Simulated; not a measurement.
# CsLiSO4 (Pnma) (448 atoms): from LDA to hybrid functionals, part 2 of 3

What does exact exchange change in CsLiSO4 (Pnma) (448 atoms)?

Kohn-Sham DFT, PBE, PAW (set soft_2), plane waves.

The cell: 64 Cs, 64 Li, 64 S and 256 O. Only the Γ point is sampled, in a cell whose shortest periodic width is 18 Å. Spin–orbit coupling is left out.

So far. Step 3 (Functional HSE06): Forces differ from the reference by 481 meV/Å r.m.s., 9.0 % of their size; the pressure by -3.6 GPa and the gap by +1.7 eV. It took 5.6 min and 21 cycles; the reference's time can't be set against it, since the two runs asked for unlike analyses.

## 4. Functional r2SCAN (500 eV)

The meta-GGA r2SCAN uses the kinetic energy density as well as the density and its gradient. Besides, the cutoff goes from 420 to 500 eV.

This step: Kohn-Sham DFT, r2SCAN, PAW (set soft_2), plane waves.

Input file input.yaml:

```yaml
crystal:
  lattice:
    - [17.617, 0.0, 0.0]
    - [0.0, 21.7972, 0.0]
    - [0.0, 0.0, 18.8888]
  atoms:
    [... the 448 atom lines of step 2 ...]
kpoints:
  mp_grid: { grid: [1, 1, 1] }
hamiltonian:
  xc: r2scan
scf:
  occupations: { method: fixed }
output:
  forces: true
  stress: true
  populations: true
  dos:
    method: { smearing: { sigma: 0.08 } }
    de: 0.1
    projected: { site_lists: { Cs: [Cs], Li: [Li], O: [O], S: [S] } }
  eigenvalues: true
```

Started as:

```bash
$ dft run input.yaml --threads 32 --pin off --max-ram 143360MiB --backend cuda --events-out ev --progress --plain --runs-dir out
```

Numbers of over 12 decimals in the logs are rounded to 6 here.

The program printed:

```text
[...]
GPU FFT provider: cuFFT
GPU libraries: cuBLAS 13.8.1, cuFFT 12.4.0, cuSOLVER 12.3.2
[...]
Crystal: 448 atoms, lattice volume = 7253.323 Å³
Basis set: ecut = 500 eV, 184099 PW (Γ), exchange–correlation on 540×640×576 points (64 copies of the dense FFT grid, shifted against one another)
Bands: 1792, of which v1, the nominal top of the filled ones, is band 1344 counted from 1 (1343 counted from 0)
Symmetry: 1 space group operations
[...]
k-points: 1
[...]
GPU buffer pool allocated for 3110400 grid points (all kernels)
[...]
SCF iter   1: F=—  HF=-580677.524357 eV  |F-HF|=—  |Δ(HF+E_count)|=         —  Δρ=7.17e-3  dr2=4.12e0  dr2_τ=5.12e1  ethr=1.77e-3  ⟨swp⟩=5.0  Hψ=6947  notcnv=0  defer=446
[...]
SCF iter  10: F=—  HF=-580686.164532 eV  |F-HF|=—  |Δ(HF+E_count)|=   3.59e-7  Δρ=1.89e-6  dr2=2.18e-7  dr2_τ=3.30e-8  ethr=3.72e-12  ⟨swp⟩=20.0  Hψ=12943  notcnv=0
SCF iter  11: F=-580686.164532 eV  HF=-580686.164532 eV  |F-HF|=1.04e-8  |Δ(HF+E_count)|=   1.34e-8  Δρ=3.75e-7  dr2=1.11e-8  dr2_τ=9.84e-10  ethr=3.72e-12  ⟨swp⟩=4.0  Hψ=5380  notcnv=0
SCF 1 converged in 11 iterations: F = -580686.164532 eV  dr2 = 1.11e-8
[...]
SCF converged after 11 iterations
Free energy (F): -580686.164532 eV
[...]
Internal energy: -580686.164532 eV  (E = F + TS)
E sigma→0 (E₀):  -580686.164532 eV
Fermi energy:    4.319050 eV
[...]
Σ components = -580686.164532   (vs F -580686.164532, Δ=0.00e0)
--- Forces (eV/Å), atoms counted from 1 ---
[... 448 lines of forces left out ...]
  max |Σ_I F_I| component: 2.32e-3 eV/Å
--- Stress (GPa, compression-positive) ---
       11.185254      -0.489721      -0.092041
       -0.489721       2.483089       0.555199
       -0.092036       0.555196      18.733728
  P = ⅓ Tr σ = 10.8007 GPa (108.007 kbar)
--- Band table (eV) ---
[... left out ...]
--- Löwdin populations: 448 sites ---
  site symbol       q [e]
[... 448 lines, one an atom, left out ...]
  spilling = 0.015723 (of n_electrons = 2688.000000)
```

It took 13 s on 1 × NVIDIA GB200 with 32 threads of Arm Neoverse V2, shared host; peak memory 4 GiB.

That memory is the host's; the program planned up to 38.1 GiB on the GPU.

Forces differ from the reference by 311 meV/Å r.m.s., 5.8 % of their size; the pressure by -3.3 GPa and the gap by +0.55 eV. It took 13 s and 11 cycles; the reference's time can't be set against it, since the two runs asked for unlike analyses.

## 5. Functional LDA

LDA has no gradient correction and tends to overbind.

This step: Kohn-Sham DFT, LDA, PAW (set soft_2), plane waves.

input.yaml, as its differences from that of step 4:

```diff
@@ -10,3 +10,3 @@
 hamiltonian:
-  xc: r2scan
+  xc: lda
 scf:
```

The program printed:

```text
[...]
GPU FFT provider: cuFFT
GPU libraries: cuBLAS 13.8.1, cuFFT 12.4.0, cuSOLVER 12.3.2
[...]
Crystal: 448 atoms, lattice volume = 7253.323 Å³
Basis set: ecut = 420 eV, 141881 PW (Γ)
Bands: 1792, of which v1, the nominal top of the filled ones, is band 1344 counted from 1 (1343 counted from 0)
Symmetry: 1 space group operations
[...]
k-points: 1
[...]
GPU buffer pool allocated for 2304000 grid points (all kernels)
[...]
SCF iter   1: F=—  HF=-563132.953781 eV  |F-HF|=—  |Δ(HF+E_count)|=         —  Δρ=1.15e-2  dr2=8.14e0  ethr=1.77e-3  ⟨swp⟩=5.0  Hψ=6947  notcnv=0  defer=446
[...]
SCF iter  10: F=—  HF=-563129.681750 eV  |F-HF|=—  |Δ(HF+E_count)|=   1.50e-7  Δρ=1.80e-6  dr2=2.23e-7  ethr=7.96e-11  ⟨swp⟩=2.0  Hψ=2625  notcnv=0  defer=444
SCF iter  11: F=-563129.681750 eV  HF=-563129.681750 eV  |F-HF|=4.56e-8  |Δ(HF+E_count)|=   5.54e-8  Δρ=1.17e-6  dr2=8.19e-8  ethr=3.72e-12  ⟨swp⟩=18.0  Hψ=12631  notcnv=0
SCF 1 converged in 11 iterations: F = -563129.681750 eV  dr2 = 8.19e-8
[...]
SCF converged after 11 iterations
Free energy (F): -563129.681750 eV
[...]
Internal energy: -563129.681750 eV  (E = F + TS)
E sigma→0 (E₀):  -563129.681750 eV
Fermi energy:    4.309518 eV
[...]
Σ components = -563129.681750   (vs F -563129.681750, Δ=0.00e0)
--- Forces (eV/Å), atoms counted from 1 ---
[... 448 lines of forces left out ...]
  max |Σ_I F_I| component: 3.90e-4 eV/Å
--- Stress (GPa, compression-positive) ---
        8.873814      -0.483219      -0.101604
       -0.483219       0.062574       0.571660
       -0.101604       0.571660      15.835545
  P = ⅓ Tr σ = 8.2573 GPa (82.573 kbar)
--- Band table (eV) ---
[... left out ...]
--- Löwdin populations: 448 sites ---
  site symbol       q [e]
[... 448 lines, one an atom, left out ...]
  spilling = 0.016568 (of n_electrons = 2688.000000)
```

Run time: 7.7 s. Hardware: 1 × NVIDIA GB200 with 32 threads; peak memory 3.4 GiB.

That memory is the host's; the program planned up to 29.8 GiB on the GPU.

Forces differ from the reference by 336 meV/Å r.m.s., 6.3 % of their size; the pressure by -5.9 GPa and the gap by -0.18 eV.

## 6. Functional HSE06, support functions

HSE06 mixes in a quarter of exact exchange at short range, which counters self-interaction, at a higher cost. Besides, the program derives a nominal cutoff of 464 eV for this run, against the reference's 420 and the basis becomes support functions.

This step: Kohn-Sham DFT, HSE06, PAW (set soft_2), localised support functions (medium).

input.yaml, the sections that differ from step 5:

```yaml
hamiltonian:
  xc: hse06
scf:
  occupations: { method: fixed }
  eigensolver: { kind: { support_functions: { accuracy: medium } } }
  max_iter: 150
output:
  forces: true
  stress: true
  populations: true
  dos:
    method: { smearing: { sigma: 0.08 } }
    de: 0.1
    projected: { site_lists: { Cs: [Cs], Li: [Li], O: [O], S: [S] } }
# crystal, kpoints: as in step 5
```

The program printed:

```text
Warning: scf.eigensolver.kind.support_functions: disabling space-group detection — the functions' gradient is summed over unrotated k-points, so no spatial operation reduces the k-mesh or symmetrises the density; time reversal is kept, so that k and −k are solved as one point where they differ and the mesh holds both, and exact exchange and, on two spinor components, a DFT+U term hold to it where the run has them: [...]
Warning: basis.ecutwfc = 464 eV, auto-derived: no grid that the accuracy of the support functions lays serves the files at the lower one that their records recommend; a deck with other species or settings can derive another value
settings of this run that can trade accuracy for cost: scf.eigensolver.kind.support_functions [...]
[...]
GPU FFT provider: cuFFT
GPU libraries: cuBLAS 13.8.1, cuFFT 12.4.0, cuSOLVER 12.3.2
[...]
Crystal: 448 atoms, lattice volume = 7253.323 Å³
Basis set: ecut = 464 eV, 164599 PW (Γ), exchange–correlation on 270×320×270 points (8 copies of the dense FFT grid, shifted against one another)
Bands: 1613, of which v1, the nominal top of the filled ones, is band 1344 counted from 1 (1343 counted from 0)
Symmetry: 1 space group operations
k-points: 1
[...]
GPU buffer pool allocated for 2916000 grid points (all kernels)
Eigensolver: Support functions (medium, 108×120×108 points, laid for a spacing of at most 0.183426 Å, radius 4.162608 Å, 1 species' potentials softened for the grid, 3 wholly corrected for its errors in the mean over positions, 4 with the egg-box correction, [...]
[...]
Frozen-core exchange: fock
SCF iter   1: F=—  HF=-579430.977370 eV  |F-HF|=—  |Δ(HF+E_count)|=         —  Δρ=1.12e-1  dr2=1.14e3  ethr=1.00e-1
[...]
SCF iter  13: F=—  HF=-579429.158040 eV  |F-HF|=—  |Δ(HF+E_count)|=   5.86e-3  Δρ=9.35e-6  dr2=9.11e-6  ethr=1.51e-9  κ⁻¹=3.5e-6(r=8)
SCF iter  14: F=-579429.168080 eV  HF=-579429.168082 eV  |F-HF|=1.24e-6  |Δ(HF+E_count)|=   1.00e-2  Δρ=5.79e-6  dr2=3.27e-6  ethr=3.39e-10
No other occupation of the levels around the gap (5.190 eV) was tried. Of the excitations found among 13 occupied and 13 unoccupied levels over 6.75 eV the one that comes closest to being self-consistent, from an occupied level near O atom 55 (100 % of it band 1343) into an unoccupied one near S atom 95 (54 % of it band 1344), [...]
SCF 1 converged in 14 iterations: F = -579429.238958 eV  dr2 = 3.27e-6
[...]
output.dos: on the support functions the solved levels are converged up to 7.368 eV from the Fermi level, so that the curves end at 6.830 eV, below the run's highest bands: a larger scf.n_extra_bands or scf.max_iter (beside forces or a stress its default or more) can extend them
SCF converged after 14 iterations
[...]
Free energy (F): -579429.238958 eV
Frozen-core exchange: fock
[...]
Internal energy: -579429.238958 eV  (E = F + TS)
E sigma→0 (E₀):  -579429.238958 eV
Fermi energy:    3.487631 eV
[...]
Σ components = -579429.238958   (vs F -579429.238958, Δ=0.00e0)
Long-range exchange: its coarse grid errs by some 9.2e-4 eV a cell, by an estimate without the compensation charges of PAW files and what lies past its reach
--- Forces (eV/Å), atoms counted from 1 ---
[... 448 lines of forces left out ...]
  max |Σ_I F_I| component: 5.47e-3 eV/Å
--- Stress (GPa, compression-positive) ---
       10.873221      -0.481076      -0.099520
       -0.481075       1.994764       0.541686
       -0.099521       0.541686      18.562982
  P = ⅓ Tr σ = 10.4770 GPa (104.770 kbar)
--- Band table (eV) ---
[... left out ...]
  guard bands above this table: 164 of the run's 1613 bands (output.publish_guard_bands: true publishes all)
--- Löwdin populations: 448 sites ---
  site symbol       q [e]
[... 448 lines, one an atom, left out ...]
  spilling = 0.015821 (of n_electrons = 2688.000000)
```

Elapsed: 51 s, on 1 × NVIDIA GB200 with 32 threads; peak memory 6.7 GiB.

That memory is the host's; the program planned up to 33.6 GiB on the GPU.

The program notes that the band table was not solved further than the SCF left it and it switched symmetry off.

Keys that differ from the reference: hamiltonian.xc = "hse06", support_functions.accuracy = "medium" and scf.max_iter = 150.

Forces differ from the reference by 486 meV/Å r.m.s., 9.1 % of their size; the pressure by -3.6 GPa and the gap by +1.7 eV. It took 51 s and 14 cycles; the reference's time can't be set against it, since the two runs asked for unlike analyses. The two runs also began from different starting densities, which bears on cycles and time. Against plane waves with the same functional the forces differ by 9.3 meV/Å r.m.s.

## 7. Functional PBEsol

PBEsol restores the gradient expansion of exchange for slowly varying densities and usually gives shorter bonds in solids than PBE.

This step: Kohn-Sham DFT, PBEsol, PAW (set soft_2), plane waves.

input.yaml, the sections that differ from step 6:

```yaml
hamiltonian:
  xc: pbesol
scf:
  occupations: { method: fixed }
output:
  forces: true
  stress: true
  populations: true
  dos:
    method: { smearing: { sigma: 0.08 } }
    de: 0.1
    projected: { site_lists: { Cs: [Cs], Li: [Li], O: [O], S: [S] } }
  eigenvalues: true
# crystal, kpoints: as in step 6
```

The program printed:

```text
[...]
GPU FFT provider: cuFFT
GPU libraries: cuBLAS 13.8.1, cuFFT 12.4.0, cuSOLVER 12.3.2
[...]
Crystal: 448 atoms, lattice volume = 7253.323 Å³
Basis set: ecut = 420 eV, 141881 PW (Γ), exchange–correlation on 240×300×256 points (8 copies of the dense FFT grid, shifted against one another)
Bands: 1792, of which v1, the nominal top of the filled ones, is band 1344 counted from 1 (1343 counted from 0)
Symmetry: 1 space group operations
[...]
k-points: 1
[...]
GPU buffer pool allocated for 2304000 grid points (all kernels)
[...]
SCF iter   1: F=—  HF=-570797.116525 eV  |F-HF|=—  |Δ(HF+E_count)|=         —  Δρ=9.51e-3  dr2=4.86e0  ethr=1.77e-3  ⟨swp⟩=5.0  Hψ=6958  notcnv=0  defer=446
[...]
SCF iter  10: F=—  HF=-570795.542550 eV  |F-HF|=—  |Δ(HF+E_count)|=   2.02e-6  Δρ=2.02e-6  dr2=2.94e-7  ethr=7.60e-11  ⟨swp⟩=2.0  Hψ=2625  notcnv=0  defer=446
SCF iter  11: F=-570795.542550 eV  HF=-570795.542550 eV  |F-HF|=2.18e-8  |Δ(HF+E_count)|=   2.14e-7  Δρ=1.12e-6  dr2=8.41e-8  ethr=3.72e-12  ⟨swp⟩=18.0  Hψ=12640  notcnv=0
SCF 1 converged in 11 iterations: F = -570795.542550 eV  dr2 = 8.41e-8
[...]
SCF converged after 11 iterations
Free energy (F): -570795.542550 eV
[...]
Internal energy: -570795.542550 eV  (E = F + TS)
E sigma→0 (E₀):  -570795.542550 eV
Fermi energy:    4.599884 eV
[...]
Σ components = -570795.542550   (vs F -570795.542550, Δ=0.00e0)
--- Forces (eV/Å), atoms counted from 1 ---
[... 448 lines of forces left out ...]
  max |Σ_I F_I| component: 4.57e-4 eV/Å
--- Stress (GPa, compression-positive) ---
       12.360105      -0.514114      -0.096407
       -0.514113       3.529016       0.606169
       -0.096407       0.606169      19.234553
  P = ⅓ Tr σ = 11.7079 GPa (117.079 kbar)
--- Band table (eV) ---
[... left out ...]
--- Löwdin populations: 448 sites ---
  site symbol       q [e]
[... 448 lines, one an atom, left out ...]
  spilling = 0.016316 (of n_electrons = 2688.000000)
```

It took 8.1 s on 1 × NVIDIA GB200 with 32 threads; peak memory 3.4 GiB; 26 s of CPU time.

That memory is the host's; the program planned up to 29.7 GiB on the GPU.

Forces differ from the reference by 127 meV/Å r.m.s., 2.4 % of their size; the pressure by -2.4 GPa and the gap by -0.067 eV.

## 8. Changed: crystal.symmetry.detect = false

Changed here: crystal.symmetry.detect = false.

This step: Kohn-Sham DFT, PBE, PAW (set soft_2), plane waves.

input.yaml, as its differences from that of step 7:

```diff
@@ -7,2 +7,3 @@
     [... the 448 atom lines of step 2 ...]
+  symmetry: { detect: false }
 kpoints:
@@ -10,3 +11,3 @@
 hamiltonian:
-  xc: pbesol
+  xc: pbe
 scf:
@@ -16,5 +17,5 @@
   stress: true
-  populations: true
+  populations: intrinsic
   dos:
-    method: { smearing: { sigma: 0.08 } }
+    method: { smearing: { sigma: 0.1 } }
     de: 0.1
```

The program printed:

```text
[...]
GPU FFT provider: cuFFT
GPU libraries: cuBLAS 13.8.1, cuFFT 12.4.0, cuSOLVER 12.3.2
[...]
Crystal: 448 atoms, lattice volume = 7253.323 Å³
Basis set: ecut = 420 eV, 141881 PW (Γ), exchange–correlation on 240×300×256 points (8 copies of the dense FFT grid, shifted against one another)
Bands: 1792, of which v1, the nominal top of the filled ones, is band 1344 counted from 1 (1343 counted from 0)
Symmetry: 1 space group operations
k-points: 1
[...]
GPU buffer pool allocated for 2304000 grid points (all kernels)
[...]
SCF iter   1: F=—  HF=-579105.427920 eV  |F-HF|=—  |Δ(HF+E_count)|=         —  Δρ=2.57e-3  dr2=4.73e-1  ethr=1.77e-3  ⟨swp⟩=5.0  Hψ=6947  notcnv=0  defer=446
[...]
SCF iter  11: F=-579104.963970 eV  HF=-579104.963970 eV  |F-HF|=2.10e-9  |Δ(HF+E_count)|=   2.35e-8  Δρ=4.62e-7  dr2=1.36e-8  ethr=3.72e-12  ⟨swp⟩=16.0  Hψ=12935  notcnv=0
SCF 1 converged in 11 iterations: F = -579104.963970 eV  dr2 = 1.36e-8
[...]
SCF converged after 11 iterations
Free energy (F): -579104.963970 eV
[...]
Internal energy: -579104.963970 eV  (E = F + TS)
E sigma→0 (E₀):  -579104.963970 eV
Fermi energy:    4.708645 eV
[...]
--- Forces (eV/Å), atoms counted from 1 ---
[... 448 lines of forces left out ...]
  max |Σ_I F_I| component: 1.06e-3 eV/Å
--- Stress (GPa, compression-positive) ---
       14.728405      -0.521140      -0.091909
       -0.521139       6.062483       0.613326
       -0.091908       0.613326      21.572517
  P = ⅓ Tr σ = 14.1211 GPa (141.211 kbar)
--- Band table (eV) ---
[... left out ...]
--- intrinsic populations: 448 sites ---
  site symbol       q [e]
[... 448 lines, one an atom, left out ...]
  spilling = 0.000000 (of n_electrons = 2688.000000)
```

The job ended after 7.8 s (1 × NVIDIA GB200 with 32 threads; peak memory 3.4 GiB).

That memory is the host's; the program planned up to 29.7 GiB on the GPU.

Forces differ from the reference by 0 meV/Å r.m.s., 0 % of their size.

## 9. Cost against change

Each row is set against the plane-wave reference (Kohn-Sham DFT, PBE, PAW (set soft_2), plane waves; r.m.s. force component 5.35 eV/Å). Times are for 1 × NVIDIA GB200 with 32 threads of Arm Neoverse V2, shared host. The reference's time includes grids, which some other runs skip.

| run | Δ force, r.m.s. (meV/Å) | share of r.m.s. force (%) | Δ pressure (GPa) | Δ gap (eV) | cycles | time | host memory (GiB) |
| --- | --- | --- | --- | --- | --- | --- | --- |
| reference | - | - | - | - | 11 | 8.7 s | 3.3 |
| functional HSE06 | 481 | 9.00 | -3.62 | 1.73 | 21 | 5.6 min | 63 |
| functional r2SCAN (500 eV) | 311 | 5.81 | -3.32 | 0.551 | 11 | 13 s | 4.0 |
| functional LDA | 336 | 6.28 | -5.86 | -0.184 | 11 | 7.7 s | 3.4 |
| functional HSE06, support functions | 486 | 9.08 | -3.64 | 1.73 | 14 | 51 s | 6.7 |
| functional PBEsol | 127 | 2.38 | -2.41 | -0.0671 | 11 | 8.1 s | 3.4 |
| crystal.symmetry.detect = false | 0 | 0 | 0 | 0 | 11 | 7.8 s | 3.4 |

## 10. The reference in detail

The comparisons rest on this run, so its electronic structure is set out here.

Length of the force by element:

| element | coordination | atoms | mean length of the force (eV/Å) | spread | least | most |
| --- | --- | --- | --- | --- | --- | --- |
| Cs | all | 64 | 0.279 | 0.119 | 0.0339 | 0.551 |
| Li | all | 64 | 0.856 | 0.481 | 0.05 | 2.79 |
| O | all | 256 | 6.54 | 6.85 | 0.544 | 43.4 |
| S | all | 64 | 13.3 | 7.99 | 2.82 | 39.7 |

Löwdin charges by element (they lack the spilled electrons, 0.096 e an atom on average):

| element | coordination | atoms | mean charge (e) | spread | least | most |
| --- | --- | --- | --- | --- | --- | --- |
| Cs | all | 64 | 0.890 | 0.0027 | 0.885 | 0.896 |
| Li | all | 64 | 0.718 | 0.0033 | 0.71 | 0.731 |
| O | all | 256 | -0.873 | 0.0451 | -1.00 | -0.755 |
| S | all | 64 | 2.56 | 0.0751 | 2.38 | 2.72 |

[end of part 2 of 3]

[Logs are printed without paths, hosts, clocks, repeated set-up lines and the standing remarks that a program may print on its own settings, such as how far it seeks lower states.]

[Hosts, paths, dates, database ids (printed as entryN), source tags and the programs' standing remarks are cut or masked in the printed files.]
